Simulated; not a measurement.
**Collinear magnetic orders of LiCu2O2**

Wanted: the moments of LiCu2O2 and the energy of each order that was tried.

Program: an electronic-structure code. Level of theory: PBEsol with U = 6 eV on Cu d; plane-wave spin-polarised DFT, collinear, default PAW files, self-consistent single point. Results are calculated unless marked as measured.

**1. The structure**

Symmetry: Pnma, No. 62, orthorhombic system. The conventional cell has a = 5.665 Å, b = 2.848 Å, c = 12.357 Å, α = 90.00°, β = 90.00°, γ = 90.00°. Li has 5 O at 2.03 to 2.09 Å nearest. Nearest to Cu lie 4 O at 1.97 to 1.98 Å. Cu has 2 O at 1.85 to 1.87 Å nearest. O has 3 Cu at 1.85 to 1.97 Å and 2 Li at 2.07 Å nearest. Nearest to O lie 3 Cu at 1.87 to 1.98 Å and 3 Li at 2.03 to 2.09 Å. Farther neighbours and most contacts between anions are not listed.

**2. Order 1, typed as ferro ++++++++**

A self-consistent run from these starting moments shows which magnetic state they lead to.

All moments start parallel, the simplest order.

input.yaml

```yaml
crystal:
  lattice:
    - [5.66531787, 0.0, 0.0]
    - [0.0, 2.84846908, 0.0]
    - [0.0, 0.0, 12.35734477]
  atoms:
    - { symbol: Li, position: [0.87084595, 0.75, 0.42806636] }
    - { symbol: Li, position: [0.12915405, 0.25, 0.57193364] }
    - { symbol: Li, position: [0.37084595, 0.75, 0.07193364] }
    - { symbol: Li, position: [0.62915405, 0.25, 0.92806636] }
    - { symbol: Cu, position: [0.62130295, 0.25, 0.59739208], spin: 1.0 }
    - { symbol: Cu, position: [0.12130295, 0.25, 0.90260792], spin: 1.0 }
    - { symbol: Cu, position: [0.87869705, 0.75, 0.09739208], spin: 1.0 }
    - { symbol: Cu, position: [0.62125199, 0.25, 0.24327919], spin: 1.0 }
    - { symbol: Cu, position: [0.37874801, 0.75, 0.75672081], spin: 1.0 }
    - { symbol: Cu, position: [0.12125199, 0.25, 0.25672081], spin: 1.0 }
    - { symbol: Cu, position: [0.87874801, 0.75, 0.74327919], spin: 1.0 }
    - { symbol: Cu, position: [0.37869705, 0.75, 0.40260792], spin: 1.0 }
    - { symbol: O, position: [0.38283404, 0.75, 0.60700474] }
    - { symbol: O, position: [0.11716596, 0.25, 0.10700474] }
    - { symbol: O, position: [0.88283404, 0.75, 0.89299526] }
    - { symbol: O, position: [0.63619375, 0.25, 0.0924948] }
    - { symbol: O, position: [0.36380625, 0.75, 0.9075052] }
    - { symbol: O, position: [0.13619375, 0.25, 0.4075052] }
    - { symbol: O, position: [0.61716596, 0.25, 0.39299526] }
    - { symbol: O, position: [0.86380625, 0.75, 0.5924948] }
magnetization:
  spin_polarized: true
kpoints:
  mp_grid: { grid: [6, 12, 4] }
hamiltonian:
  xc: pbesol
  hubbard: { sites: [{ species: Cu, l: d, u_eff: 6.0 }] }
scf:
  occupations: { method: fermi_dirac, width: 0.05 }
checkpoint:
  write: ground.run
  compress: false
  write_wavefunctions: false
  write_every: 100000
```

The run is started by

```console
$ dft run input.yaml --threads 32 --pin off --max-ram 92160MiB --backend cuda --events-out ev --progress --plain --runs-dir out --max-vram 78GiB
```

Numbers of over 12 decimals in the logs are rounded to 6 here.

The program printed:

```text
Li: projections on atomic orbitals take those of the free atom 1s2 2s1, of charge +0.00 (hamiltonian.pseudopotentials.projection_atoms); the dataset's partial waves leave at most 8.9e-11 of an orbital's norm unspanned inside its sphere
Cu: projections on atomic orbitals take those of the free atom [Ne] 3s2 3p6 3d10 4s1, of charge +0.00 (hamiltonian.pseudopotentials.projection_atoms); the dataset's partial waves leave at most 2.0e-6 of an orbital's norm unspanned inside its sphere
O: projections on atomic orbitals take those of the free atom [He] 2s2 2p4, of charge +0.00 (hamiltonian.pseudopotentials.projection_atoms); the dataset's partial waves leave at most 1.9e-8 of an orbital's norm unspanned inside its sphere
Engine: dft, aarch64-unknown-linux-gnu
Pseudopotentials: kind: paw
Pseudopotential: Li, paw, valence charge 3, recommended cutoff 420 eV (normal), Li.paw
Pseudopotential: Cu, paw, valence charge 19, recommended cutoff 420 eV (normal), Cu.paw
Pseudopotential: O, paw, valence charge 6, recommended cutoff 420 eV (normal), O.paw
Functional definition: PBEsol
  exchange = pbesol_x
  correlation = pbesol_c
concurrent solve slots: 28 of 32 are kept, ahead of what memory takes: no pass of the eigensolver takes more rounds on 28
device memory: the entry about to start is reckoned to put 19.1 GiB on a device that reports 145.4 GiB free (of which the cap on the GPU budget leaves the run 78.0 GiB)
GPU FFT provider: cuFFT
GPU libraries: cuBLAS 13.8.1, cuFFT 12.4.0, cuSOLVER 12.3.2
GPU matrix products: emulated (plane waves: as basis.precision tells), large ones in fixed point in workspaces of 1.00 GiB
Crystal: 20 atoms, lattice volume = 199.416 Å³
Basis set: ecut = 420 eV, 3927 PW (Γ)
Bands: 132, of which v1, the nominal top of the filled ones, is band 106 counted from 1 (105 counted from 0)
Symmetry: 8 space group operations
Space group: Pnma (ITA 62), of the structure as read, at distance tolerance 5.8e-5 Å
Magnetic group: BNS 62.441 (UNI 539), of the structure as read, at distance tolerance 5.8e-5 Å
k-points: 84 of 288
Non-local potential: Li, projectors of the file, l = 0: 3, l = 1: 2, l = 2: 1
Non-local potential: Cu, projectors of the file, l = 0: 3, l = 1: 2, l = 2: 3, l = 3: 1
Non-local potential: O, projectors of the file, l = 0: 2, l = 1: 2, l = 2: 1
PAW form: soft (Blöchl's): semilocal exchange-correlation on the pseudo side does not see the compensation charge
PAW frozen core: Cu, regenerated for the run's functional, and the local potential with it (the file was generated under x = pbe(κ = 0.804, μ = 0.219515), c = pbe(β = 0.066725))
PAW frozen core: O, regenerated for the run's functional, and the local potential with it (the file was generated under x = pbe(κ = 0.804, μ = 0.219515), c = pbe(β = 0.066725))
PAW one-centre angular grid: Li, 110 points (default); XC on 64 Gauss nodes
PAW one-centre angular grid: Cu, 590 points (default); XC on 64 Gauss nodes
PAW one-centre angular grid: O, 110 points (default); XC on 64 Gauss nodes
Initial density: superposition of atomic densities (chi_scale 0.1, normalization cell, long waves kept (reshape's long-wave potential 0.72 eV rms))
Starting moments: Σ|m| = 8 μB on 8 of 20 sites
Initial wavefunctions: pseudopotential atomic-orbital guess
GPU buffer pool allocated for 72000 grid points (all kernels)
GPU transforms: local potential and band sums: pruned to the plane-wave sphere, on 40×20×90
Functional: x = pbesol(κ = 0.804, μ = 0.123457), c = pbesol(β = 0.046)
SCF iter   1: F=—  HF=-58000.560831 eV  |F-HF|=—  |Δ(HF+E_count)|=         —  Δρ=1.28e-1 (↑5.98e-2 ↓1.28e-1)  dr2=2.26e1  dr2_m=1.29e1  M=1.585 μB ∫|m|=1.963 μB  β_m=0.30  ethr=3.10e-3  ⟨swp⟩=5.8  Hψ=74102  notcnv=0  defer=206
preconditioner: auto → Kerker (q_TF=auto, 2.756 Å⁻¹)  [metal: Δε(μ)=0.003 eV  Ē_g=13.431 eV  σ=0.050 eV  W_gap=0.01  n_scr=76 (ndim 8)  ℏωp=31.1 eV  f_vac=0.000  D(μ)=7.99/eV (n_scr^D=76)]
spin=Collinear: Kerker preconditioning applied to the charge; magnetization (m = ρ↑ − ρ↓) channel mixes plain (no charge-response kernel on spin).
SCF iter   2: F=—  HF=-57998.477584 eV  |F-HF|=—  |Δ(HF+E_count)|=    2.08e0  Δρ=6.03e-2 (↑5.14e-2 ↓6.03e-2)  dr2=5.31e0  dr2_m=5.00e0  M=2.744 μB ∫|m|=3.145 μB  β_m=0.30  ethr=3.10e-3  ⟨swp⟩=2.1  Hψ=36750  notcnv=0  defer=3096
SCF iter   3: F=—  HF=-57999.192869 eV  |F-HF|=—  |Δ(HF+E_count)|=   7.15e-1  Δρ=3.89e-2 (↑3.68e-2 ↓3.89e-2)  dr2=2.82e0  dr2_m=2.32e0  M=3.465 μB ∫|m|=3.846 μB  β_m=0.30  ethr=2.50e-3  ⟨swp⟩=2.0  Hψ=24772  notcnv=0  defer=3122
SCF iter   4: F=—  HF=-57999.858495 eV  |F-HF|=—  |Δ(HF+E_count)|=   6.66e-1  Δρ=2.93e-2 (↑2.93e-2 ↓2.26e-2)  dr2=9.58e-1  dr2_m=1.17e0  M=3.845 μB ∫|m|=4.228 μB  β_m=0.30  ethr=1.33e-3  ⟨swp⟩=2.1  Hψ=31316  notcnv=0  defer=3134
SCF iter   5: F=—  HF=-57999.977171 eV  |F-HF|=—  |Δ(HF+E_count)|=   1.19e-1  Δρ=2.34e-2 (↑2.34e-2 ↓1.44e-2)  dr2=3.10e-1  dr2_m=6.15e-1  M=3.962 μB ∫|m|=4.355 μB  β_m=0.30  ethr=4.52e-4  ⟨swp⟩=2.1  Hψ=34996  notcnv=0  defer=3183
SCF iter   6: F=—  HF=-58000.182850 eV  |F-HF|=—  |Δ(HF+E_count)|=   2.06e-1  Δρ=1.49e-2 (↑1.41e-2 ↓1.49e-2)  dr2=1.01e-1  dr2_m=3.46e-1  M=3.980 μB ∫|m|=4.367 μB  β_m=0.30  ethr=1.46e-4  ⟨swp⟩=2.0  Hψ=31785  notcnv=0  defer=3190
SCF iter   7: F=—  HF=-58000.387386 eV  |F-HF|=—  |Δ(HF+E_count)|=   2.05e-1  Δρ=1.34e-2 (↑8.26e-3 ↓1.34e-2)  dr2=7.29e-2  dr2_m=2.00e-1  M=3.993 μB ∫|m|=4.382 μB  β_m=0.30  ethr=4.74e-5  ⟨swp⟩=2.0  Hψ=41996  notcnv=0  defer=3202
SCF iter   8: F=—  HF=-58000.452042 eV  |F-HF|=—  |Δ(HF+E_count)|=   6.47e-2  Δρ=9.64e-3 (↑6.69e-3 ↓9.64e-3)  dr2=2.34e-2  dr2_m=1.16e-1  M=3.998 μB ∫|m|=4.393 μB  β_m=0.30  ethr=3.44e-5  ⟨swp⟩=2.4  Hψ=29057  notcnv=0  defer=3202
SCF iter   9: F=—  HF=-58000.521923 eV  |F-HF|=—  |Δ(HF+E_count)|=   6.99e-2  Δρ=7.09e-3 (↑7.09e-3 ↓6.88e-3)  dr2=8.42e-2  dr2_m=6.03e-2  M=3.998 μB ∫|m|=4.390 μB  β_m=0.30  ethr=1.10e-5  ⟨swp⟩=2.0  Hψ=38500  notcnv=0  defer=3202
Mixer restart at iter 9: flushing history
spin-set hold released at iteration 9 (site moments contracting): the magnetisation degrees of freedom join the quasi-Newton model from the next iteration; the mixer history was flushed
[...]
SCF iter  14: F=—  HF=-58000.615880 eV  |F-HF|=—  |Δ(HF+E_count)|=   4.51e-3  Δρ=4.16e-4 (↑3.37e-4 ↓4.16e-4)  dr2=1.99e-3  dr2_m=1.56e-5  M=4.000 μB ∫|m|=4.374 μB  β_m=0.61  ethr=2.95e-6  ⟨swp⟩=2.0  Hψ=40600  notcnv=0  defer=3206
SCF iter  15: F=—  HF=-58000.616742 eV  |F-HF|=—  |Δ(HF+E_count)|=   8.63e-4  Δρ=3.08e-4 (↑2.10e-4 ↓3.08e-4)  dr2=5.97e-4  dr2_m=2.58e-5  M=4.000 μB ∫|m|=4.372 μB  β_m=0.81  ethr=9.41e-7  ⟨swp⟩=2.0  Hψ=28974  notcnv=0  defer=3206
SCF iter  16: F=—  HF=-58000.616137 eV  |F-HF|=—  |Δ(HF+E_count)|=   6.06e-4  Δρ=6.55e-5 (↑6.55e-5 ↓6.54e-5)  dr2=8.28e-5  dr2_m=4.19e-7  M=4.000 μB ∫|m|=4.372 μB  β_m=0.88  ethr=2.82e-7  ⟨swp⟩=2.0  Hψ=29863  notcnv=0  defer=3206
SCF iter  17: F=—  HF=-58000.615947 eV  |F-HF|=—  |Δ(HF+E_count)|=   1.89e-4  Δρ=8.99e-5 (↑4.28e-5 ↓8.99e-5)  dr2=4.06e-5  dr2_m=1.49e-6  M=4.000 μB ∫|m|=4.372 μB  β_m=0.94  ethr=3.90e-8  ⟨swp⟩=2.0  Hψ=28987  notcnv=0  defer=3206
SCF iter  18: F=—  HF=-58000.615944 eV  |F-HF|=—  |Δ(HF+E_count)|=   3.12e-6  Δρ=4.89e-5 (↑3.68e-5 ↓4.89e-5)  dr2=1.14e-5  dr2_m=1.35e-7  M=4.000 μB ∫|m|=4.372 μB  β_m=0.78  ethr=1.91e-8  ⟨swp⟩=2.1  Hψ=29336  notcnv=0  defer=3206
SCF iter  19: F=—  HF=-58000.615942 eV  |F-HF|=—  |Δ(HF+E_count)|=   2.23e-6  Δρ=1.92e-5 (↑9.04e-6 ↓1.92e-5)  dr2=1.31e-6  dr2_m=1.45e-7  M=4.000 μB ∫|m|=4.372 μB  β_m=0.85  ethr=5.36e-9  ⟨swp⟩=2.0  Hψ=30750  notcnv=0  defer=3202
SCF iter  20: F=—  HF=-58000.615942 eV  |F-HF|=—  |Δ(HF+E_count)|=   2.04e-8  Δρ=4.51e-6 (↑3.35e-6 ↓4.51e-6)  dr2=1.91e-7  dr2_m=5.63e-9  M=4.000 μB ∫|m|=4.372 μB  β_m=0.92  ethr=6.16e-10  ⟨swp⟩=2.0  Hψ=29231  notcnv=0  defer=3202
iter 21 met the thresholds in force, and the SCF goes on: an eigenvalue changes by 0.73 meV, over its tolerance of 0.50 meV (output.eigenvalues, Limitations)
SCF iter  21: F=-58000.615942 eV  HF=-58000.615942 eV  |F-HF|=8.10e-8  |Δ(HF+E_count)|=   1.84e-8  Δρ=3.07e-6 (↑2.42e-6 ↓3.07e-6)  dr2=7.04e-8  dr2_m=3.67e-10  M=4.000 μB ∫|m|=4.372 μB  β_m=0.86  ethr=4.72e-11  ⟨swp⟩=2.1  Hψ=40684  notcnv=0
SCF iter  22: F=-58000.615942 eV  HF=-58000.615942 eV  |F-HF|=1.96e-8  |Δ(HF+E_count)|=   2.38e-8  Δρ=2.12e-6 (↑8.33e-7 ↓2.12e-6)  dr2=2.05e-8  dr2_m=1.20e-9  M=4.000 μB ∫|m|=4.372 μB  ethr=3.32e-11  ⟨swp⟩=1.0  Hψ=52202  notcnv=0
SCF 1 converged in 22 iterations: F = -58000.615942 eV  dr2 = 2.05e-8
  greatest PAW one-centre occupation: 1.000 electrons in one spin orbital (limit 2), on the Cu atom at site 10 (counted from 0), in its partial waves of l = 0
SCF converged after 22 iterations
an eigenvalue changed by more than its tolerance at an iteration that met the thresholds in force, so the SCF went on 1 time: the last check found none over its tolerance
Magnetization: 4.0000 μB (108.0000 up, 104.0000 down)
Absolute magnetization: 4.3229 μB (∫|ρ↑−ρ↓|, with the PAW one-centre terms)
Spin contamination: 0.0067 ħ² per cell (⟨S²⟩ above its minimum at these occupations)
Per-site moments (μB) at R_I (Å): [(0.00688895, 0.838320), (0.00688895, 0.838320), (0.00688895, 0.838320), (0.00688895, 0.838320), (0.579130, 0.811248), (0.579130, 0.811248), (0.579130, 0.811248), (0.020683, 0.763223), (0.020683, 0.763223), (0.020683, 0.763223), (0.020683, 0.763223), (0.579130, 0.811248), (0.184732, 0.763223), (0.184732, 0.763223), (0.184732, 0.763223), (0.180845, 0.769402), (0.180845, 0.769402), (0.180845, 0.769402), (0.184732, 0.763223), (0.180845, 0.769402)]
Free energy (F): -58000.615942 eV
Harris-Foulkes:  -58000.615942 eV  (|F-HF|=1.96e-8)
Internal energy: -58000.615920 eV  (E = F + TS)
E sigma→0 (E₀):  -58000.615931 eV
Entropy (-TS):   -0.000022 eV (-0.001 meV/atom)
Fermi energy:    10.073323 eV
--- Per-component energies (eV) ---
  E_band       = -4150.511672
  E_kinetic    = 3877.530305
  E_local      = -44224.877443  (includes V_loc(G=0)·N_el)
  E_nonlocal   = 3432.412186
  E_hartree    = 19333.360630
  E_xc         = -1329.205120
  E_vxc        = -1715.406808  (∫ρ·V_xc dr)
  E_hubbard    = 6.323244  (on-site DFT+U / exact-exchange correction)
  E_vhub       = -217.303161  (the Hubbard potential's part of the band-sum identity)
  E_paw        = -14332.051744  (= ΣΔE_a)
  E_vpaw       = -3969.618800  (= ΣTr[D̂ρ^β])
  E_aug_tail   = 0.021850  (compensation charges beyond the density's cutoff)
  E_ewald      = -24766.061748
  E_core_change = 1.931921  (= ΣΔE_core)
  E_smearing   = -0.000022  (= −TS)
  E_closure    = -0.000000  (closes the sum)
  Σ components = -58000.615942   (vs F -58000.615942, Δ=0.00e0)
Occupation matrices written to <dir>
```

Run time: 15 s. Hardware: 1 × NVIDIA GB200 with 32 threads of Arm Neoverse V2, shared host; peak memory 1.6 GiB; 2.9 min of CPU time.

Site moment by atom:

| atom | site moment (μB) |
| --- | --- |
| Li1 | 0.007 |
| Li2 | 0.007 |
| Li3 | 0.007 |
| Li4 | 0.007 |
| Cu5 | 0.579 |
| Cu6 | 0.579 |
| Cu7 | 0.579 |
| Cu8 | 0.021 |
| Cu9 | 0.021 |
| Cu10 | 0.021 |
| Cu11 | 0.021 |
| Cu12 | 0.579 |
| O13 | 0.185 |
| O14 | 0.185 |
| O15 | 0.185 |
| O16 | 0.181 |
| O17 | 0.181 |
| O18 | 0.181 |
| O19 | 0.185 |
| O20 | 0.181 |

The run ends ferromagnetic, with moments up to 0.579 μB; some typed moments fell under 0.15 μB.

(Part 1 of 5 ends here.)

[Logs and program files are shortened in this print: banners, set-up blocks, solver, clock and traceback lines can be left out without a mark of their own.]

[Logs are printed without paths, hosts, clocks, repeated set-up lines and the standing remarks that a program may print on its own settings, such as how far it seeks lower states.]

[Hosts, paths, dates, database ids (printed as entryN), source tags and the programs' standing remarks are cut or masked in the printed files.]

[Where a cell is said to come from a database of computed structures, the database is the Materials Project.]
